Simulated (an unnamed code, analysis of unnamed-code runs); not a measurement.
# V_H in MgH2 (P4_2/mnm), charge 0

Aim: the structure, spin and electronic states of V_H in MgH2 (P4_2/mnm) with charge 0. The model is a cell of 96 host atoms with 1 H taken out.

Program: the unnamed code. Level of theory: plane-wave PAW DFT, PBEsol; relaxation and single points of a defect supercell. Results are calculated unless marked as measured.

## (1) The starting structure

The cell holds 95 atoms: 32 Mg and 63 H. Cell: a = 10.787 Å, b = 10.787 Å, c = 12.663 Å, α = 54.1°, β = 54.1°, γ = 71.9°. It derives from MgH2 (space group P4_2/mnm). Nearest the centre at fractional (0.473, 0.277, 0.625): Mg60 at 1.93 Å, Mg16 at 1.95 Å, Mg86 at 1.95 Å, H23 at 2.48 Å, H21 at 2.74 Å, H92 at 2.74 Å, H18 at 2.74 Å, H76 at 2.74 Å.

The host's dielectric constants go in as inputs: (4.16, 4.16, 4.21) for the electrons alone, (11.89, 11.89, 8.50) with the ions, from a response run on this crystal (DFPT, PBEsol) at that run's own cell.

The cell's shortest repeat is 10.8 Å.

Spin is on, and the cell's moment is fixed at 1 μB.

## (2) Relaxation, PBEsol

Each atom starts 0.05 Å or so off its site in a random direction: a symmetric start keeps its symmetry, and would miss off-centre moves and Jahn–Teller distortions. Forces are taken at the zone centre alone. The electron count is odd, so at least one spin is unpaired; this run locks the moment at 1 μB.

The input, q0_M1.relax_smeared/input.yaml:

```yaml
crystal:
  lattice:
    - [0.0, 4.47718515, 3.0077407]
    - [4.47718515, 0.0, 3.0077407]
    - [4.47718515, 4.47718515, 0.0]
  atoms:
    - { symbol: Mg, position: [0.25, 0.25, 0.25] }
    - { symbol: Mg, position: [0.75, 0.75, 0.75] }
    - { symbol: Mg, position: [0.0, 0.0, 0.0] }
    - { symbol: Mg, position: [0.5, 0.5, 0.5] }
    - { symbol: H, position: [0.0, 0.0, 0.69554375] }
    - { symbol: H, position: [0.5, 0.5, 0.19554375] }
    - { symbol: H, position: [0.44554375, 0.05445625, 0.75] }
    - { symbol: H, position: [0.94554375, 0.55445625, 0.25] }
    - { symbol: H, position: [0.0, 0.0, 0.30445625] }
    - { symbol: H, position: [0.5, 0.5, 0.80445625] }
    - { symbol: H, position: [0.05445625, 0.44554375, 0.75] }
    - { symbol: H, position: [0.55445625, 0.94554375, 0.25] }
  supercell: [2, 2, 2]
  defects: [{ vacancy: 19 }]
basis:
  ecutwfc: 420
  xc_grid: 2
hamiltonian:
  xc: pbesol
kpoints:
  mp_grid: { grid: [1, 1, 1] }
magnetization:
  spin_polarized: true
  initial_magnetization: 1
  spin_locking: { lock_magnetization: hard }
scf:
  occupations: { method: fermi_dirac, width: 0.01 }
  max_iter: 80
output:
  forces: true
  charged_corrections: { epsilon: [4.16, 4.16, 4.21], static_epsilon: [11.89, 11.89, 8.5] }
relax:
  f_tol: 0.01
  max_steps: 80
  random_displacement: { amplitude: 0.05, seed: 8 }
checkpoint:
  write: "../q0_M1.relax_smeared.run"
  compress: false
  write_wavefunctions: true
  write_every: 100000
```

The run is started by

```bash
$ dft run input.yaml --threads 4 --pin off --max-ram 7536MiB --backend cpu --events-out ev --progress --plain --runs-dir out
```

Numbers of over 12 decimals in the logs are rounded to 6 here.

Log:

```text
[... repeated set-up lines and file paths are left out, and long positions are rounded to six places ...]
Engine: dft, x86_64-unknown-linux-gnu
Pseudopotentials: kind: paw
Pseudopotential: Mg, paw, valence charge 10, recommended cutoff 420 eV (normal), Mg.paw
Pseudopotential: H, paw, valence charge 1, recommended cutoff 420 eV (normal), H.paw
Functional definition: PBEsol
  exchange = pbesol_x
  correlation = pbesol_c
Crystal: 95 atoms, lattice volume = 964.652 Å³
Basis set: ecut = 420 eV, 18765 PW (Γ), exchange–correlation on 150×150×180 points (8 copies of the dense FFT grid, shifted against one another)
Bands: 287, of which v1, the nominal top of the filled ones, is band 192 counted from 1 (191 counted from 0)
Symmetry: 1 space group operations
k-points: 1
Non-local potential: Mg, projectors of the file, l = 0: 3, l = 1: 2, l = 2: 1
Non-local potential: H, projectors of the file, l = 0: 2, l = 1: 1
PAW form: soft (Blöchl's): semilocal exchange-correlation on the pseudo side does not see the compensation charge
PAW frozen core: Mg, regenerated for the run's functional, and the local potential with it (the file was generated under x = pbe(κ = 0.804, μ = 0.219515), c = pbe(β = 0.066725))
PAW one-centre angular grid: Mg, 110 points (default); XC on 64 Gauss nodes
PAW one-centre angular grid: H, 110 points (default); XC on 64 Gauss nodes
Initial density: superposition of atomic densities (chi_scale 0.1, normalization cell, long waves kept (reshape's long-wave potential 0.02 eV rms))
Starting moments: Σ|m| = 1 μB on 95 of 95 sites
Initial wavefunctions: pseudopotential atomic-orbital guess
Functional: x = pbesol(κ = 0.804, μ = 0.123457), c = pbesol(β = 0.046)
SCF iter   1: F=—  HF=-62207.019981 eV  |F-HF|=—  |Δ(HF+E_count)|=         —  Δρ=3.95e-2 (↑3.93e-2 ↓3.95e-2)  dr2=5.39e1  dr2_m=4.39e-2  M=1.000 μB ∫|m|=1.028 μB  β_m=0.30  ethr=3.10e-3  ⟨swp⟩=5.0  Hψ=1992  notcnv=0  defer=122
preconditioner: auto → Resta (q_TF=auto, 2.339 Å⁻¹)  ε∞=2.6  [insulator: Δε(μ)=0.707 eV  Ē_g=10.508 eV  σ=0.010 eV  W_gap=1.00  n_scr=200 (ndim 8)  ℏωp=13.5 eV  f_vac=0.000  D(μ)=0.00/eV (n_scr^D=0)  ε∞_Penn≈2.6]
spin=Collinear: Resta preconditioning applied to the charge; magnetization (m = ρ↑ − ρ↓) channel mixes plain (no charge-response kernel on spin).
SCF iter   2: F=—  HF=-62196.435677 eV  |F-HF|=—  |Δ(HF+E_count)|=    1.06e1  Δρ=2.66e-2 (↑2.64e-2 ↓2.66e-2)  dr2=2.56e1  dr2_m=2.61e-2  M=1.000 μB ∫|m|=1.026 μB  β_m=0.63  ethr=3.10e-3  ⟨swp⟩=2.0  Hψ=671  notcnv=0  defer=180
SCF iter   3: F=—  HF=-62187.147434 eV  |F-HF|=—  |Δ(HF+E_count)|=    9.29e0  Δρ=2.61e-3 (↑2.61e-3 ↓2.55e-3)  dr2=1.36e-1  dr2_m=5.83e-4  M=1.000 μB ∫|m|=1.049 μB  β_m=0.69  ethr=3.10e-3  ⟨swp⟩=2.5  Hψ=533  notcnv=0  defer=180
SCF iter   4: F=—  HF=-62187.200012 eV  |F-HF|=—  |Δ(HF+E_count)|=   5.26e-2  Δρ=9.46e-4 (↑9.46e-4 ↓9.24e-4)  dr2=1.45e-2  dr2_m=4.68e-5  M=1.000 μB ∫|m|=1.054 μB  β_m=0.80  ethr=3.55e-5  ⟨swp⟩=3.5  Hψ=993  notcnv=0  defer=180
SCF iter   5: F=—  HF=-62187.210905 eV  |F-HF|=—  |Δ(HF+E_count)|=   1.09e-2  Δρ=7.28e-5 (↑7.10e-5 ↓7.28e-5)  dr2=1.51e-4  dr2_m=4.29e-7  M=1.000 μB ∫|m|=1.056 μB  β_m=0.90  ethr=3.79e-6  ⟨swp⟩=2.0  Hψ=532  notcnv=0  defer=180
SCF iter   6: F=—  HF=-62187.210954 eV  |F-HF|=—  |Δ(HF+E_count)|=   4.89e-5  Δρ=1.64e-5 (↑1.58e-5 ↓1.64e-5)  dr2=1.14e-5  dr2_m=1.08e-7  M=1.000 μB ∫|m|=1.056 μB  β_m=0.95  ethr=3.93e-8  ⟨swp⟩=2.0  Hψ=522  notcnv=0  defer=180
SCF iter   7: F=-62187.210962 eV  HF=-62187.210963 eV  |F-HF|=1.61e-7  |Δ(HF+E_count)|=   8.55e-6  Δρ=3.28e-6 (↑3.18e-6 ↓3.28e-6)  dr2=6.93e-7  dr2_m=2.37e-9  M=1.000 μB ∫|m|=1.056 μB  ethr=6.53e-10  ⟨swp⟩=4.5  Hψ=1433  notcnv=0
SCF 1 converged in 7 iterations: F = -62187.210962 eV  dr2 = 6.93e-7
  greatest PAW one-centre occupation: 1.000 electrons in one spin orbital (limit 2), on the Mg atom at site 72 (counted from 0), in its partial waves of l = 0
relax step   1: F+E_penalty+E_count = -62187.21096239 eV  Δ(F+E_penalty+E_count) = +0.000e0 eV  max|allowed force component| = 5.033e-1 eV/Å  Δτ_max = 0.0000 Å  (7 SCF iters, dr2 threshold 2.50e-6 eV, accepted)
[... the SCF cycles and remarks between the steps are left out from here to the last step ...]
relax step   2: F+E_penalty+E_count = -62187.49063152 eV  Δ(F+E_penalty+E_count) = -2.797e-1 eV  max|allowed force component| = 3.554e-1 eV/Å  Δτ_max = 0.1334 Å  (5 SCF iters, dr2 threshold 1.58e-5 eV, accepted)
relax step   3: F+E_penalty+E_count = -62187.73417004 eV  Δ(F+E_penalty+E_count) = -2.435e-1 eV  max|allowed force component| = 1.451e-2 eV/Å  Δτ_max = 0.0937 Å  (5 SCF iters, dr2 threshold 7.89e-6 eV, accepted)
relax step   4: F+E_penalty+E_count = -62187.73417020 eV  Δ(F+E_penalty+E_count) = -1.594e-7 eV  max|allowed force component| = 1.465e-2 eV/Å  Δτ_max = 0.0000 Å  (3 SCF iters, accepted)
SCF iter   1: F=—  HF=-62187.735714 eV  |F-HF|=—  |Δ(HF+E_count)|=         —  Δρ=2.97e-4 (↑2.97e-4 ↓2.91e-4)  dr2=2.11e-3  dr2_m=2.30e-6  M=1.000 μB ∫|m|=1.055 μB  β_m=0.30  ethr=7.61e-6  ⟨swp⟩=5.5  Hψ=1355  notcnv=0  defer=180
SCF iter   2: F=—  HF=-62187.735514 eV  |F-HF|=—  |Δ(HF+E_count)|=   2.00e-4  Δρ=2.12e-4 (↑2.12e-4 ↓2.08e-4)  dr2=1.12e-3  dr2_m=1.21e-6  M=1.000 μB ∫|m|=1.055 μB  β_m=0.65  ethr=5.50e-7  ⟨swp⟩=1.0  Hψ=662  notcnv=0  defer=180
SCF iter   3: F=—  HF=-62187.735262 eV  |F-HF|=—  |Δ(HF+E_count)|=   2.52e-4  Δρ=1.34e-5 (↑1.31e-5 ↓1.34e-5)  dr2=4.06e-6  dr2_m=1.25e-8  M=1.000 μB ∫|m|=1.055 μB  β_m=0.82  ethr=2.91e-7  ⟨swp⟩=2.0  Hψ=602  notcnv=0  defer=180
SCF iter   4: F=—  HF=-62187.735173 eV  |F-HF|=—  |Δ(HF+E_count)|=   8.87e-5  Δρ=3.32e-6 (↑3.32e-6 ↓2.92e-6)  dr2=3.45e-7  dr2_m=2.95e-9  M=1.000 μB ∫|m|=1.055 μB  β_m=0.91  ethr=1.06e-9  ⟨swp⟩=2.0  Hψ=713  notcnv=0  defer=180
SCF iter   5: F=-62187.735173 eV  HF=-62187.735173 eV  |F-HF|=2.48e-9  |Δ(HF+E_count)|=   1.12e-7  Δρ=3.86e-7 (↑3.86e-7 ↓3.59e-7)  dr2=5.39e-9  dr2_m=3.34e-11  M=1.000 μB ∫|m|=1.055 μB  ethr=2.61e-11  ⟨swp⟩=3.0  Hψ=1344  notcnv=0
SCF 5 converged in 5 iterations: F = -62187.735173 eV  dr2 = 5.39e-9
relax step   5: F+E_penalty+E_count = -62187.73517348 eV  Δ(F+E_penalty+E_count) = -1.003e-3 eV  max|allowed force component| = 1.465e-3 eV/Å  Δτ_max = 0.0098 Å  (5 SCF iters, accepted)
NSCF: frozen V_eff on 1 k-points
the band table was solved once a step of the walk had ended and its energy, with any forces and stress, was formed, with the checks that follow a solve (2409 applications of the Hamiltonian). They found nothing against the state; [...]
SCF converged after 5 iterations
Magnetization: 1.0000 μB (192.0000 up, 191.0000 down)
Absolute magnetization: 1.0542 μB (∫|ρ↑−ρ↓|, with the PAW one-centre terms)
Spin contamination: 0.0022 ħ² per cell (⟨S²⟩ above its minimum at these occupations)
Per-site moments (μB) at R_I (Å): [(0.000909796, 0.795417), (0.000356054, 0.792847), (0.000105931, 0.796037), [... 92 left out ...]
Free energy (F): -62187.735173 eV
Harris-Foulkes:  -62187.735173 eV  (|F-HF|=2.48e-9)
Internal energy: -62187.735173 eV  (E = F + TS)
E sigma→0 (E₀):  -62187.735173 eV
Fermi energy:    4.677476 (↑ 4.889156, ↓ 3.553489) eV
--- Per-component energies (eV) ---
  E_band       = -11937.309022
  E_kinetic    = 3295.644840
  E_local      = -54982.498629  (includes V_loc(G=0)·N_el)
  E_nonlocal   = 3153.659942
  E_hartree    = 19703.738704
  E_xc         = -1485.417279
  E_vxc        = -1930.584234  (∫ρ·V_xc dr)
  E_paw        = -9021.909110  (= ΣΔE_a)
  E_vpaw       = -880.927589  (= ΣTr[D̂ρ^β])
  E_aug_tail   = -0.080993  (compensation charges beyond the density's cutoff)
  E_ewald      = -22852.756241
  E_core_change = 1.883593  (= ΣΔE_core)
  E_smearing   = -0.000000  (= −TS)
  E_closure    = 0.000000  (closes the sum)
  Σ components = -62187.735173   (vs F -62187.735173, Δ=0.00e0)
--- Forces (eV/Å), atoms counted from 1 ---
  atom   1  Mg    -0.00022599     0.00053917     0.00033190
  atom   2  Mg    -0.00016086     0.00017757     0.00012854
  [... 13 atoms left out ...]
  atom  16  Mg     0.00002990    -0.00025263     0.00025722
  [... 1 atom left out ...]
  atom  18  H     -0.00112197     0.00001086    -0.00027002
  [... 2 atoms left out ...]
  atom  21  H     -0.00038534     0.00053709     0.00014554
  [... 1 atom left out ...]
  atom  23  H      0.00048502    -0.00089810    -0.00018309
  [... 33 atoms left out ...]
  atom  57  H      0.00022137     0.00025895    -0.00049250
  [... 2 atoms left out ...]
  atom  60  Mg    -0.00085584     0.00092727     0.00027210
  [... 4 atoms left out ...]
  atom  65  H      0.00054229    -0.00038154    -0.00018538
  [... 2 atoms left out ...]
  atom  68  H      0.00016510     0.00001435     0.00006277
  [... 7 atoms left out ...]
  atom  76  H      0.00007988     0.00036250     0.00034557
  [... 9 atoms left out ...]
  atom  86  Mg     0.00004995    -0.00087934    -0.00009505
  [... 9 atoms left out ...]
  max |Σ_I F_I| component: 1.26e-5 eV/Å
--- Band table (eV) ---
  k-point 0 ↑: bands = ["-71.3841", "-71.3408", "-71.3398", "-71.2862", [... 279 left out ...] "12.5398", "12.7966", "13.0314", "13.0561"]
  k-point 0 ↓: bands = ["-71.3655", "-71.3226", "-71.3216", "-71.2830", [... 279 left out ...] "12.6731", "12.8419", "13.0531", "13.0805"]
--- Relaxed structure (5 steps of the walk, 5 accepted, 0 SCFs on fresh bases) ---
  F+E_penalty+E_count = -62187.73517348 eV   max|allowed force component| = 1.465e-3 eV/Å
  atoms:
    - { symbol: Mg, position: [0.125211, 0.124330, 0.125420] }
    - { symbol: Mg, position: [0.376147, 0.373913, 0.375659] }
    [... 13 atoms left out ...]
    - { symbol: Mg, position: [0.249023, 0.248224, 0.751179] }
    [... 1 atom left out ...]
    - { symbol: H, position: [0.251772, 0.247127, 0.598288] }
    [... 2 atoms left out ...]
    - { symbol: H, position: [0.251745, 0.247189, 0.902392] }
    [... 1 atom left out ...]
    - { symbol: H, position: [0.280083, 0.470047, 0.624714] }
    [... 33 atoms left out ...]
    - { symbol: H, position: [0.748207, 0.251473, 0.402228] }
    [... 2 atoms left out ...]
    - { symbol: Mg, position: [0.623666, 0.126447, 0.624725] }
    [... 4 atoms left out ...]
    - { symbol: H, position: [0.748327, 0.251280, 0.597732] }
    [... 2 atoms left out ...]
    - { symbol: H, position: [0.498688, 0.001895, 0.651765] }
    [... 7 atoms left out ...]
    - { symbol: H, position: [0.503034, 0.498191, 0.347106] }
    [... 9 atoms left out ...]
    - { symbol: Mg, position: [0.501910, 0.500998, 0.498340] }
    [... 9 atoms left out ...]
```

Elapsed: 20 s, on 4 threads of Intel Xeon 6975P-C (Granite Rapids), shared host; peak memory 2 GiB; 77 s of CPU time.

Step by step:

```
step  energy less that of the first step (eV)  largest force component (eV/Å)
   1                                   0.0000                          0.5033
   2                                  -0.2797                          0.3554
   3                                  -0.5232                          0.0145
   4                                  -0.5232                          0.0146
   5                                  -0.5242                          0.0015
```

The atoms that moved most (Å, from the sites as typed, ahead of the random displacement, the mean shift of all atoms taken out):

```
atom      dx      dy      dz  length
 H23  -0.022   0.022   0.000   0.031
 H76  -0.017   0.020   0.007   0.027
 H18  -0.016   0.019  -0.007   0.026
 H92  -0.019   0.016   0.007   0.026
 H21  -0.019   0.016  -0.007   0.026
 H57   0.018  -0.017  -0.002   0.025
 H68   0.018  -0.017   0.003   0.025
 H64   0.016  -0.017   0.003   0.023
```

The largest force component ends at 0.0015 eV/Å, within the tolerance of 0.01 eV/Å. The energy fell by 0.52 eV, counted from the randomly displaced start.

Neighbours of the ideal centre at the end:

```
atom  distance (Å)
Mg60         1.910
Mg16         1.958
Mg86         1.958
 H23         2.441
 H64         2.724
 H65         2.725
 H68         2.725
 H57         2.726
 H21         2.728
 H92         2.728
 H18         2.731
 H76         2.731
```

[end of part 1 of 2]

[Logs are printed without paths, hosts, clocks, repeated set-up lines and the standing remarks that a program may print on its own settings, such as how far it seeks lower states.]

[Hosts, paths, dates, database ids (printed as entryN), source tags and the programs' standing remarks are cut or masked in the printed files.]

[A defect's name tells the site on which it was built; relaxed atoms can leave that site.]

[For some hosts the program warned that the k-mesh of the response run may be too coarse for force constants and the static dielectric constant; such warnings are not shown here.]
